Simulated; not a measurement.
# Se_C in SiC (P6_3mc), charge −1, part 2 of 2

Wanted: the geometry of Se_C at charge −1 in SiC (P6_3mc), and the states that it brings. We take a cell of 108 host atoms with 1 C taken out and 1 Se put in.

Plane-wave PAW DFT, r2SCAN; relaxation and single points of a defect supercell at fixed charge in a uniform background.

So far: Set-up; Relaxation, r2SCAN.

## (2) Relaxation, r2SCAN (continued)

Level of this step: plane-wave PAW DFT, r2SCAN; relaxation of all atoms of a defect supercell at fixed charge in a uniform background; PAW set soft_1.

Relaxation path:

| step | energy less that of the first step (eV) | largest force component (eV/Å) |
| --- | --- | --- |
| 1 | 0.0000 | 13.2920 |
| 2 | -8.3841 | 5.2860 |
| 3 | -11.9318 | 1.5509 |
| 4 | -12.1729 | 0.4565 |
| 5 | -12.1830 | 0.3906 |
| 6 | -12.2120 | 0.0848 |
| 7 | -12.2126 | 0.0611 |
| 8 | -12.2132 | 0.0207 |
| 9 | -12.2133 | 0.0103 |

The atoms that moved most (Å, from the sites as typed, ahead of the random displacement, the mean shift of all atoms taken out):

| atom | dx | dy | dz | length |
| --- | --- | --- | --- | --- |
| Si51 | 0.015 | -0.006 | 0.456 | 0.457 |
| Si53 | -0.313 | -0.175 | -0.130 | 0.381 |
| Si101 | -0.006 | 0.355 | -0.129 | 0.377 |
| Si89 | 0.257 | -0.150 | -0.116 | 0.319 |
| C56 | -0.053 | 0.000 | -0.053 | 0.075 |
| C93 | 0.053 | 0.020 | 0.046 | 0.073 |
| C104 | -0.026 | 0.044 | -0.052 | 0.073 |
| C45 | 0.011 | -0.050 | 0.047 | 0.069 |

The largest force component ends at 0.0103 eV/Å, within the tolerance of 0.02 eV/Å. The energy fell by 12.21 eV, counted from the randomly displaced start.

Neighbours of Se59 at the end:

| atom | distance (Å) |
| --- | --- |
| Si89 | 2.250 |
| Si53 | 2.265 |
| Si101 | 2.266 |
| Si51 | 2.303 |
| C57 | 3.083 |
| C71 | 3.089 |
| C23 | 3.090 |
| C11 | 3.117 |
| C107 | 3.119 |
| C45 | 3.121 |
| C93 | 3.126 |
| C47 | 3.130 |
| C95 | 3.130 |
| C92 | 3.171 |

## (3) Single point

The relaxed structure is kept and the sampling changed to a 2×2×2 shifted mesh. This run also reports how far each state near the gap is spread, and the spin density at the nuclei.

The sampling is now a 2×2×2 shifted mesh.

qm1_M1.point/input.yaml

```yaml
crystal:
  checkpoint: "../qm1_M1.relax.run"
  host: checkpoint
total_charge: -1
basis:
  ecutwfc: 500
  xc_grid: 2
hamiltonian:
  xc: r2scan
  pseudopotentials: { kind: paw, paw: { folder: soft_1 } }
kpoints:
  mp_grid: { grid: [2, 2, 2], shift: [0.5, 0.5, 0.5] }
magnetization:
  spin_polarized: true
  initial_magnetization: 1
  spin_locking: { lock_magnetization: hard }
scf:
  occupations: { method: fermi_dirac, width: 0.01 }
  max_iter: 100
output:
  forces: true
  eigenvalues: true
  charged_corrections:
    epsilon: [7.09, 7.09, 7.35]
    static_epsilon: [10.43, 10.43, 10.95]
    defect_position: [0.555556, 0.444444, 0.541528]
  eigenstates: { localisation: true }
  populations: true
  efg: {}
checkpoint:
  read: "../qm1_M1.relax.run"
  write: "../qm1_M1.point.run"
  compress: false
  write_wavefunctions: false
  write_every: 100000
```

On the command line:

```console
> dft run input.yaml --threads 4 --pin off --max-ram 15073MiB --backend cpu --events-out ev --progress --plain --runs-dir out
```

Numbers of over 12 decimals in the logs are rounded to 6 here.

The program printed:

```text
[...]
crystal.checkpoint: the structure is that of <dir>, a `relax` run, at its step 9: its result, under r2scan at a charge of -1 e; 108 atoms read, 0 with a starting moment; crystal.structure_sha256 for this input is
[...]
Crystal: 108 atoms, lattice volume = 1116.095 Å³
Basis set: ecut = 500 eV, 28399 PW (Γ), exchange–correlation on 144×144×240 points (8 copies of the dense FFT grid, shifted against one another)
Bands: 331, of which v1, the nominal top of the filled ones, is band 223 counted from 1 (222 counted from 0)
Symmetry: 1 space group operations
[...]
k-points: 4 of 8 (time reversal used)
[...]
Stability of the state it starts from, as read at its close in the collinear treatment: not read, because the mixer in use, unlike msr1, does not test its closes by its own steps (another_mixer); its run was given moments
Starting moments: Σ|m| = 1 μB on 108 of 108 sites; this step starts from the density that it was given
[...]
SCF iter  12: F=-53340.505461 eV  HF=-53340.505461 eV  |F-HF|=3.86e-10  |Δ(HF+E_count)|=   3.57e-9  Δρ=2.76e-7 (↑2.68e-7 ↓2.76e-7)  dr2=2.58e-9  dr2_τ=1.34e-11  dr2_m=6.59e-11  M=1.000 μB ∫|m|=1.082 μB  ethr=2.64e-12  ⟨swp⟩=3.1  Hψ=5176  notcnv=0
SCF 1 converged in 12 iterations: F = -53340.505461 eV  dr2 = 2.58e-9
[...]
this state was not tested for a lower state beside it, because the mixer in use, unlike msr1, does not test its closes by its own steps (another_mixer; see scf.mixing.algorithm and scf.lower_state_search)
SCF converged after 12 iterations
Magnetization: 1.0000 μB (223.0000 up, 222.0000 down)
Absolute magnetization: 1.0854 μB (∫|ρ↑−ρ↓|, with the PAW one-centre terms)
[...]
Per-site moments (μB) at R_I (Å): [(0.000914109, 0.775651), (0.00262065, 0.769065), (0.00107201, 0.773248), [... 105 left out ...]
Free energy (F): -53340.505461 eV
[...]
Internal energy: -53340.505456 eV  (E = F + TS)
E sigma→0 (E₀):  -53340.505459 eV
Entropy (-TS):   -0.000005 eV (-0.000 meV/atom)
Fermi energy:    12.300456 (↑ 12.420744, ↓ 12.087005) eV
[...]
--- Forces (eV/Å), atoms counted from 1 ---
  atom   1  Si    -0.01665442     0.01444957     0.06370603
  atom   2  Si    -0.05328251     0.03808386     0.06884097
  [... 8 atoms left out ...]
  atom  11  C     -0.12977405     0.17325654    -0.13360454
  [... 35 atoms left out ...]
  atom  47  C      0.02227687     0.06028804     0.03551771
  [... 3 atoms left out ...]
  atom  51  Si    -0.05933394     0.04645904    -0.03022653
  [... 1 atom left out ...]
  atom  53  Si     0.19177083    -0.10085043     0.11490113
  [... 5 atoms left out ...]
  atom  59  Se     0.04929086    -0.00795943     0.03301149
  [... 29 atoms left out ...]
  atom  89  Si     0.06234827    -0.06160606    -0.03972612
  [... 2 atoms left out ...]
  atom  92  C      0.16758697    -0.04917888    -0.03357992
  [... 2 atoms left out ...]
  atom  95  C     -0.01619458    -0.01658628     0.01609648
  [... 5 atoms left out ...]
  atom 101  Si     0.17213524    -0.11856064     0.11709894
  [... 5 atoms left out ...]
  atom 107  C     -0.20870253     0.04558359    -0.14623640
  [... 1 atom left out ...]
  max |Σ_I F_I| component: 3.90e-2 eV/Å
--- PAW observables at the nuclei: V_zz in 10²¹ V/m², potentials from the cell's mean, atoms counted from 1 ---
  [... 20 lines on atoms farther from the defect left out ...]
  atom  11  C  V_zz =    +0.823256   η = 0.4562   by run symmetry: allowed
            electrostatic potential = -418.602281 V   contact ρ = 865.765760 e/Å³   contact ρ_s (e/Å³): all electrons +0.002436, valence +0.003048
  [... 70 lines on atoms farther from the defect left out ...]
  atom  47  C  V_zz =    +0.609282   η = 0.6771   by run symmetry: allowed
[...]
atom  51  Si V_zz =    +5.690375   η = 0.0019   by run symmetry: allowed
[...]
atom  53  Si V_zz =    +6.228053   η = 0.0111   by run symmetry: allowed
[...]
atom  59  Se V_zz =    +0.677281   η = 0.6695   by run symmetry: allowed
[...]
atom  89  Si V_zz =    +6.222772   η = 0.0074   by run symmetry: allowed
[...]
atom  92  C  V_zz =    +0.487925   η = 0.2629   by run symmetry: allowed
[...]
atom  95  C  V_zz =    +0.617005   η = 0.6570   by run symmetry: allowed
[...]
atom 101  Si V_zz =    +6.222422   η = 0.0102   by run symmetry: allowed
[...]
atom 107  C  V_zz =    +0.820869   η = 0.4497   by run symmetry: allowed
[...]
F Makov-Payne    = n/a  (the rows are of the electrons' constant alone; dft place-levels tells what screens the charge)
[...]
--- Band table (eV; the first three rows and the last of 8) ---
[...]
[... further k-points left out ...]
--- Löwdin populations: 108 sites ---
  site symbol       q [e]    m [muB]
     0     Si      2.9433     0.0034
     1     Si      2.9434     0.0136
  [... 8 atoms left out ...]
    10      C      4.9807     0.0009
  [... 35 atoms left out ...]
    46      C      4.9876     0.0040
  [... 3 atoms left out ...]
    50     Si      3.1045    -0.0007
  [... 1 atom left out ...]
    52     Si      3.0783     0.0065
  [... 5 atoms left out ...]
    58     Se     15.9270     0.0032
  [... 29 atoms left out ...]
    88     Si      3.0691     0.0164
  [... 2 atoms left out ...]
    91      C      4.9847     0.0026
  [... 2 atoms left out ...]
    94      C      4.9879     0.0040
  [... 5 atoms left out ...]
   100     Si      3.0785     0.0068
  [... 5 atoms left out ...]
   106      C      4.9807     0.0008
  [... 1 atom left out ...]
  spilling = 0.010861 (of n_electrons = 445.000000)
```

Elapsed: 9.4 min, on 4 threads of Intel Xeon Platinum 8259CL at 2.50GHz (Skylake/Cascade Lake), shared host; peak memory 9.4 GiB; 35 min of CPU time.

The column dr2 measures how far the density is from self-consistency, as an energy; F and HF (Harris–Foulkes) agree once it is small.

Under r2SCAN at a 2×2×2 shifted mesh the largest force component on this structure is 0.21 eV/Å, so it isn't at rest in these settings.

From eigenstates.tsv, first k-point; energies on the run's zero. The participation number counts the atoms that a state is spread over, of 108; bands count from 0.

| spin | band | energy (eV) | occupation | participation | largest share on | share |
| --- | --- | --- | --- | --- | --- | --- |
| down | 216 | 8.928 | 1.00 | 71.1 | C20 | 0.03 |
| down | 217 | 9.049 | 1.00 | 76.8 | C79 | 0.02 |
| down | 218 | 9.075 | 1.00 | 74.2 | C46 | 0.03 |
| down | 219 | 9.166 | 1.00 | 73.8 | C43 | 0.02 |
| down | 220 | 9.299 | 1.00 | 77.2 | C72 | 0.02 |
| down | 221 | 11.887 | 1.00 | 47.9 | Si51 | 0.08 |
| down | 222 | 12.387 | 0.00 | 98.2 | Si89 | 0.02 |
| down | 223 | 12.605 | 0.00 | 72.1 | Si64 | 0.03 |
| down | 224 | 12.711 | 0.00 | 96.1 | Si40 | 0.02 |
| down | 225 | 12.867 | 0.00 | 86.5 | Si101 | 0.03 |
| down | 226 | 13.162 | 0.00 | 35.6 | Si51 | 0.11 |
| up | 217 | 9.042 | 1.00 | 75.9 | C79 | 0.02 |
| up | 218 | 9.066 | 1.00 | 73.8 | C46 | 0.03 |
| up | 219 | 9.157 | 1.00 | 73.4 | C43 | 0.02 |
| up | 220 | 9.293 | 1.00 | 77.2 | C72 | 0.02 |
| up | 221 | 11.872 | 1.00 | 49.0 | Si51 | 0.07 |
| up | 222 | 12.320 | 1.00 | 98.2 | Si89 | 0.02 |
| up | 223 | 12.552 | 0.00 | 72.9 | Si64 | 0.03 |
| up | 224 | 12.647 | 0.00 | 96.9 | Si75 | 0.02 |
| up | 225 | 12.836 | 0.00 | 89.0 | Si101 | 0.03 |
| up | 226 | 13.153 | 0.00 | 35.3 | Si51 | 0.11 |
| up | 227 | 13.287 | 0.00 | 63.5 | Si89 | 0.05 |

Valence electrons by atom (Löwdin), nearest atoms first, with the excess over far atoms of the same element, which can also hold differences between inequivalent host sites (the log counts sites from 0):

| atom | distance from the centre (Å) | electrons | excess |
| --- | --- | --- | --- |
| Se59 | 0.06 | 15.927 | - |
| Si89 | 2.20 | 3.069 | 0.117 |
| Si101 | 2.27 | 3.078 | 0.126 |
| Si53 | 2.27 | 3.078 | 0.126 |
| Si51 | 2.35 | 3.105 | 0.152 |
| C95 | 3.10 | 4.988 | 0.001 |
| C47 | 3.10 | 4.988 | 0.001 |
| C92 | 3.11 | 4.985 | -0.002 |

The atoms' spheres hold 0.19 of the 1 μB, none over 0.01 μB.

Isotropic hyperfine couplings from the contact spin densities (Fermi contact term with core polarisation, no dipolar part), the largest:

| atom | isotope | distance from the centre (Å) | contact spin density (e/Å³) | A (MHz) |
| --- | --- | --- | --- | --- |
| C22 | 13C | 5.92 | 0.151 | 25.1 |
| C70 | 13C | 5.93 | 0.150 | 25.0 |
| C34 | 13C | 7.34 | 0.148 | 24.7 |
| C48 | 13C | 7.76 | 0.143 | 23.9 |
| C96 | 13C | 7.76 | 0.143 | 23.8 |
| C82 | 13C | 7.33 | 0.141 | 23.4 |
| C94 | 13C | 5.92 | 0.137 | 22.8 |
| C46 | 13C | 5.92 | 0.136 | 22.7 |
| C36 | 13C | 8.90 | 0.128 | 21.4 |
| C71 | 13C | 3.12 | 0.101 | 16.8 |

From the caveats of place-levels on the r2SCAN run of this state at a 2×2×2 shifted mesh, each cut to its opening words:

- charge −1 (1 μB): it parts from the run at its places by a charge that spreads by about 3.5 Å along one vector (1.4 Å or more is wide), by its potential at epsilon [7.09, 7.09, [...]
- charge −1 (1 μB): a band-filling correction moves a carrier to the host's band edge, which changes its energy by -0.322 eV
- charge −1 (1 μB): its alignment with the host at atomic sites is doubtful: the mean over the far sites moves by -0.1643 eV from their farther parts to their nearer, more than [...]
- charge −1 (1 μB): the host's ions (past the first shell or, of a walk that freed a part, those that it held) aren't shown at rest: they stand up to 0.072 Å off their sites, 2.59 [...]
- charge −1 (1 μB): its sublattices stand up to 0.0423 Å off the host's, which by the two runs' forces adds about +0.04 eV to its energy against the host's, and moves the band [...]
- charge −1 (1 μB): its moments are held at its close (magnetization.spin_locking), by a field of 0.021 eV a Bohr magneton, and its energy and levels are of the state that this [...]
- charge −1 (1 μB): flagged: stability check not made

## (4) Outcome

| Property | Result |
| --- | --- |
| charge | −1 |
| total moment | 1.00 μB, locked in the input |
| energy gained in the first finished relaxation of this state as set up | 12.21 eV, from the randomly displaced start |
| largest displacement from the ideal sites | 0.46 Å |
| neighbours of Se59 | Si 2.25, Si 2.27, Si 2.27, Si 2.30, C 3.08, C 3.09, C 3.09, C 3.12, C 3.12, C 3.12, C 3.13, C 3.13, C 3.13 Å |
| move of Se59 off its site | 0.05 Å |
| states at the filling edge | highest filled above lowest empty |

In words: At charge −1 the cell relaxes by 12.21 eV from its start (a figure that depends in part on that start) in its first finished relaxation; after the last one (r2SCAN) atoms stand up to 0.46 Å from the ideal sites. place-levels (r2SCAN) holds charge −1 at 1 μB, and puts (0/−1) at 2.40 eV (with band filling) above the valence top, with a gap of 2.37 eV. The energy fell by 12.213 eV from the randomly displaced start; against the sites as typed, Si51 ends farthest off, by 0.46 Å, once the mean shift is taken out. Against a neutral run at the same places, place-levels reads the difference in charge as wide (3.48 Å where it is widest against the cell, wide from 1.39 Å); the carrier so read can be that of either run. Under r2SCAN at a 2×2×2 shifted mesh, the highest filled level lies above the lowest empty one, over k-points or spin channels, under a smearing of 0.01 eV. Under r2SCAN at a 2×2×2 shifted mesh, the place-levels run that reads this state adds a band-filling term of -0.32 eV, which it does where it finds carriers beyond a band edge of the host. Under r2SCAN the spin or a carrier reads as spread out; as far as it is, those hyperfine couplings shrink as the cell grows and aren't those of a centre alone. Keep in mind: r2SCAN makes the gap too small and tends to spread out bound carriers; force components of up to 0.21 eV/Å remain in a run at the final settings.

[Logs are printed without paths, hosts, clocks, repeated set-up lines and the standing remarks that a program may print on its own settings, such as how far it seeks lower states.]

[Hosts, paths, dates, database ids (printed as entryN), source tags and the programs' standing remarks are cut or masked in the printed files.]

[A defect's name tells the site on which it was built; relaxed atoms can leave that site.]

[For some hosts the program warned that the k-mesh of the response run may be too coarse for force constants and the static dielectric constant; such warnings are not shown here.]
